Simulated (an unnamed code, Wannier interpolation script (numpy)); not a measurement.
# SnSb: Hall response at cheaper and tighter settings, part 2 of 2

Aim: repeat the whole chain for SnSb with tighter settings, and see what each step buys.

unnamed code; PBE, plane waves, spinors with spin–orbit coupling; Wannier interpolation.

So far. Step 8 (The state with spin–orbit coupling, the unnamed code): Against the run before, the free energy moves by 7.3 meV an atom.

### Step 9. Wannier functions

Level of this step: PBE plane-wave DFT on spinors with spin-orbit coupling, PAW potentials; Wannier functions (unnamed code).

The Wannier step is made anew for this run.

Trial orbitals: Sn 5s, Sn 5p, Sb 5s and Sb 5p (16 spinor functions). The windows are counted from the Fermi energy of the run before: outer to 12.2 eV above it, frozen to 1.3 eV.

File input.yaml:

```yaml
crystal:
  lattice:
    - [0.0, 3.065, 3.065]
    - [3.065, 0.0, 3.065]
    - [3.065, 3.065, 0.0]
  atoms:
    - { symbol: Sn, position: [0.0, 0.0, 0.0] }
    - { symbol: Sb, position: [0.5, 0.5, 0.5] }
kpoints:
  mp_grid: { grid: [8, 8, 8] }
scf:
  occupations: { method: fermi_dirac, width: 0.05 }
  n_extra_bands: 9
  max_iter: 120
hamiltonian:
  xc: pbe
magnetization:
  noncollinear: true
  spin_orbit: true
checkpoint:
  read: ck
output:
  wannier:
    kmesh: [5, 5, 5]
    projections:
      - { species: Sn, l: s, shell: 5 }
      - { species: Sn, l: p, shell: 5 }
      - { species: Sb, l: s, shell: 5 }
      - { species: Sb, l: p, shell: 5 }
    seedname: w
    disentanglement: { window: [-1.79, 22.24], frozen_window: [-1.79, 11.36] }
```

The run is started by

```
$ dft run input.yaml --threads 4 --pin off --max-ram 9216MiB --backend cpu --events-out ev --progress --plain --runs-dir out
```

Numbers of over 12 decimals in the logs are rounded to 6 here.

The log of the run:

```text
[...]
Crystal: 2 atoms, lattice volume = 57.587 Å³
Basis set: ecut = 420 eV, 1139 PW (Γ)
Bands: 38, of which v1, the nominal top of the filled ones, is band 29 counted from 1 (28 counted from 0)
Symmetry: 48 space group operations + 48 with time reversal
[...]
k-points: 29 of 512
Projection manifold: j_resolved (fully-relativistic pseudo-atomic orbitals)
[...]
k-point 0: bands = [... 25 lower, 8.7675, 9.5261, 9.5261, 9.5261, 9.5261, 14.0829, 14.0829, 14.9083, ... 5 higher]
  k-point 1: bands = [... 25 lower, 8.9802, 9.5449, 9.5449, 10.1757, 10.1757, 13.4267, 13.4267, 14.0607, ... 5 higher]
  k-point 2: bands = [... 25 lower, 9.1385, 9.6439, 9.6439, 10.8265, 10.8265, 12.2668, 12.2668, 12.7570, ... 5 higher]
  k-point 28: bands = [... 25 lower, 5.7695, 5.8440, 5.8440, 11.0361, 11.0361, 11.8265, 11.8265, 15.7160, ... 5 higher]
[key lines of the parts left out:]
SCF converged after 3 iterations
Magnetization: |M| = 0.0000 μB,  M = (+0.0000, +0.0000, +0.0000) μB
Free energy (F): -12513.246170 eV
Fermi energy:    10.026897 eV
```

Run time: 8.3 s. Hardware: 4 threads of AMD EPYC 9R14 (Zen 4), shared host; peak memory 0.86 GiB; 27 s of CPU time.

The run warns that some states missed the solver's threshold; the test on the path below shows whether that reached the model.

The run wrote the overlaps, projections and energies for the next step.

### Step 10. Interpolation on dense meshes

The script again builds its own model from the overlaps and sums it.

File berry.in:

```
seed = w
model = projections
fermi_energy = 10.02684
temperature = 300
threads = 4
electrons = 9
meshes = 30 30 30  60 60 60  90 90 90
reduce_mesh = true
outer_window = -1.79 19.49
frozen_window = -1.79 11.96
subspace_iterations = 15
spread_steps = 150
start = atomic
broadening = 0.1
bands_file = bands.tsv
path = 0 0 0  0.5 0 0.5  0.625 0.25 0.625  0.375 0.375 0.75  0 0 0  0.5 0.5 0.5
check_window = 1.5
```

The run is started by

```
$ python berry.py berry.in
```

The log of the run:

```text
Wannier interpolation of Berry-phase quantities

 bands 50, functions 16, k-points 125 (5 5 5), neighbours 8
 states in the outer window: 18 to 28; frozen: 10 to 14
 subspace: Omega_I = 30.3479 A^2 after 15 iterations; least singular value of the projections 3.80e-01; spread descent 16 steps; share on the trial orbitals 0.9970
 total spread 42.2922 A^2
   n      centre (A)                     spread (A^2)
   1    0.0000    0.0000    0.0000     1.6476
   2    0.0000    0.0000    0.0000     1.6476
   3    0.0000    0.0000    0.0000     3.2390
   4    0.0000    0.0000    0.0000     3.2390
   5    0.0000    0.0000    0.0000     3.2391
   6    0.0000    0.0000    0.0000     3.2391
[...]
sums are averaged over 96 operations of the point group (48 with time reversal)
 Fermi level of the model for 9 electrons at 300 K: 10.0380 eV (+11 meV from the typed one)

 bands on the path within 1.5 eV of the Fermi level: miss against the run's own, r.m.s. 26.1 meV, largest 74 meV (492 levels)
 model ready after 2 s

 anomalous Hall conductivity at the Fermi level (S/cm)
   mesh            T = 0: yz          zx          xy    |  T: yz          zx          xy       seconds   points summed
   30   30   30          0.0         0.0         0.0  |         0.0         0.0         0.0       2.3     27000
   60   60   60          0.0         0.0         0.0  |         0.0         0.0         0.0       0.8      9000
   90   90   90          0.0         0.0         0.0  |         0.0         0.0         0.0       2.1     24375
 mesh 30 30 30: spin Hall z:xy x:yz y:zx     120.4     120.4     120.4; orbital   -1087.4   -1087.4   -1087.4; Nernst   0.000   0.000   0.000
 mesh 60 60 60: spin Hall z:xy x:yz y:zx     120.2     120.2     120.2; orbital   -1087.0   -1087.0   -1087.0; Nernst   0.000   0.000   0.000
 mesh 90 90 90: spin Hall z:xy x:yz y:zx     120.0     120.0     120.0; orbital   -1086.2   -1086.2   -1086.2; Nernst   0.000   0.000   0.000
 largest part removed by the averaging on the shifted mesh 30 30 30 (noise of model and mesh): ahc 0, shc 1, ohc 4

 at the Fermi level, T = 300 K: states below 9.000, density of states 0.927 /eV a cell
[...]
plasma energies xx yy zz (eV):    8.574    8.574    8.574
[...]
spin Hall conductivity ((hbar/e) S/cm); rows current, columns field
   x         0.0        0.0        0.0
             0.0        0.0      120.0
             0.0     -120.0        0.0
   y         0.0        0.0     -120.0
             0.0        0.0        0.0
           120.0        0.0        0.0
   z         0.0      120.0        0.0
          -120.0        0.0        0.0
             0.0        0.0        0.0
 orbital (atom-centred) Hall conductivity ((hbar/e) S/cm); rows current, columns field
   x         0.0        0.0        0.0
             0.0        0.0    -1086.2
             0.0     1086.2        0.0
   y         0.0        0.0     1086.2
             0.0        0.0        0.0
         -1086.2        0.0        0.0
   z         0.0    -1086.2        0.0
          1086.2        0.0        0.0
             0.0        0.0        0.0
[...]
done after 8 s
```

Elapsed: 7.9 s, on 4 threads; peak memory 0.24 GiB; 24 s of CPU time.

The model follows the run's bands within 1.5 eV of the Fermi energy to 26 meV r.m.s. and 74 meV at worst, inside the 50 and 400 meV that were set as limits.

On the meshes from coarse to fine the spin Hall component z:xy at 300 K reads 120, 120 and 120 (hbar/e) S/cm. The last step changes it by under 1 %, so at the Fermi energy the sum has settled for this model.

### Step 11. The runs together

| run | spin Hall conductivity ((hbar/e) S/cm) | miss along the path near the Fermi energy, r.m.s. (eV) | core-minutes |
| --- | --- | --- | --- |
| 420 eV, SCF 6×6×6, Wannier 4×4×4 | 138 | 0.0337 | 1.1 |
| 420 eV, SCF 8×8×8, Wannier 5×5×5 | 120 | 0.0261 | 1.4 |

The runs together, line z:xy. Table of spin Hall conductivity, z:xy by shift of the Fermi energy, zero at the neutral filling; values in (hbar/e) S/cm:

| shift of the Fermi energy (eV) | 420 eV, SCF 6×6×6, Wannier 4×4×4 | 420 eV, SCF 8×8×8, Wannier 5×5×5 |
| --- | --- | --- |
| -1.50 | 309 | 316 |
| -1.40 | 312 | 310 |
| -1.35 | 314 | 309 |
| -1.25 | 324 | 310 |
| -1.20 | 333 | 320 |
| -1.10 | 329 | 330 |
| -1.00 | 289 | 291 |
| -0.95 | 265 | 264 |
| -0.85 | 218 | 211 |
| -0.75 | 174 | 162 |
| -0.70 | 153 | 139 |
| -0.60 | 105 | 88.7 |
| -0.55 | 68 | 50.9 |
| -0.45 | 14 | -22.2 |
| -0.35 | 29.9 | -5.3 |
| -0.30 | 42.6 | 10.4 |
| -0.20 | 73.3 | 45.4 |
| -0.10 | 110 | 85.5 |
| -0.05 | 127 | 105 |
| 0.00 | 138 | 120 |
| 0.05 | 145 | 130 |
| 0.10 | 148 | 134 |
| 0.20 | 146 | 132 |
| 0.30 | 142 | 129 |
| 0.35 | 141 | 128 |
| 0.45 | 144 | 128 |
| 0.55 | 172 | 142 |
| 0.60 | 206 | 165 |
| 0.70 | 311 | 252 |
| 0.75 | 377 | 316 |
| 0.85 | 503 | 460 |
| 0.95 | 617 | 606 |
| 1.00 | 668 | 682 |
| 1.10 | 666 | 810 |
| 1.20 | 603 | 707 |
| 1.25 | 576 | 643 |
| 1.35 | 497 | 529 |
| 1.40 | 443 | 445 |
| 1.50 | 313 | 261 |

### Step 12. Outcome

```json
{
  "spin Hall conductivity z:xy, 420 eV, SCF 6×6×6, Wannier 4×4×4": "138 (hbar/e) S/cm",
  "spin Hall conductivity z:xy, 420 eV, SCF 8×8×8, Wannier 5×5×5": "120 (hbar/e) S/cm"
}
```

In words: Runs whose values don't stand are left out. From the first to the last of the runs compared the spin Hall conductivity goes from 138 to 120 (hbar/e) S/cm, at 1.2 times the cost; the last two still differ by 18, so even the tightest is not shown to be converged. Some of the Wannier steps also ran the program's own minimisation, which adds to their cost and isn't used in the sums. Only the intrinsic part is computed; wherever there are carriers, scattering adds side-jump and skew parts of either sign.

[Logs and program files are shortened in this print: banners, set-up blocks, solver, clock and traceback lines can be left out without a mark of their own.]

[Logs are printed without paths, hosts, clocks, repeated set-up lines and the standing remarks that a program may print on its own settings, such as how far it seeks lower states.]

[Hosts, paths, dates, database ids (printed as entryN), source tags and the programs' standing remarks are cut or masked in the printed files.]

[Where a cell is said to come from a database of computed structures, the database is the Materials Project.]

[Lattice constants of own cells that a recipe calls measured were typed without a cited source.]
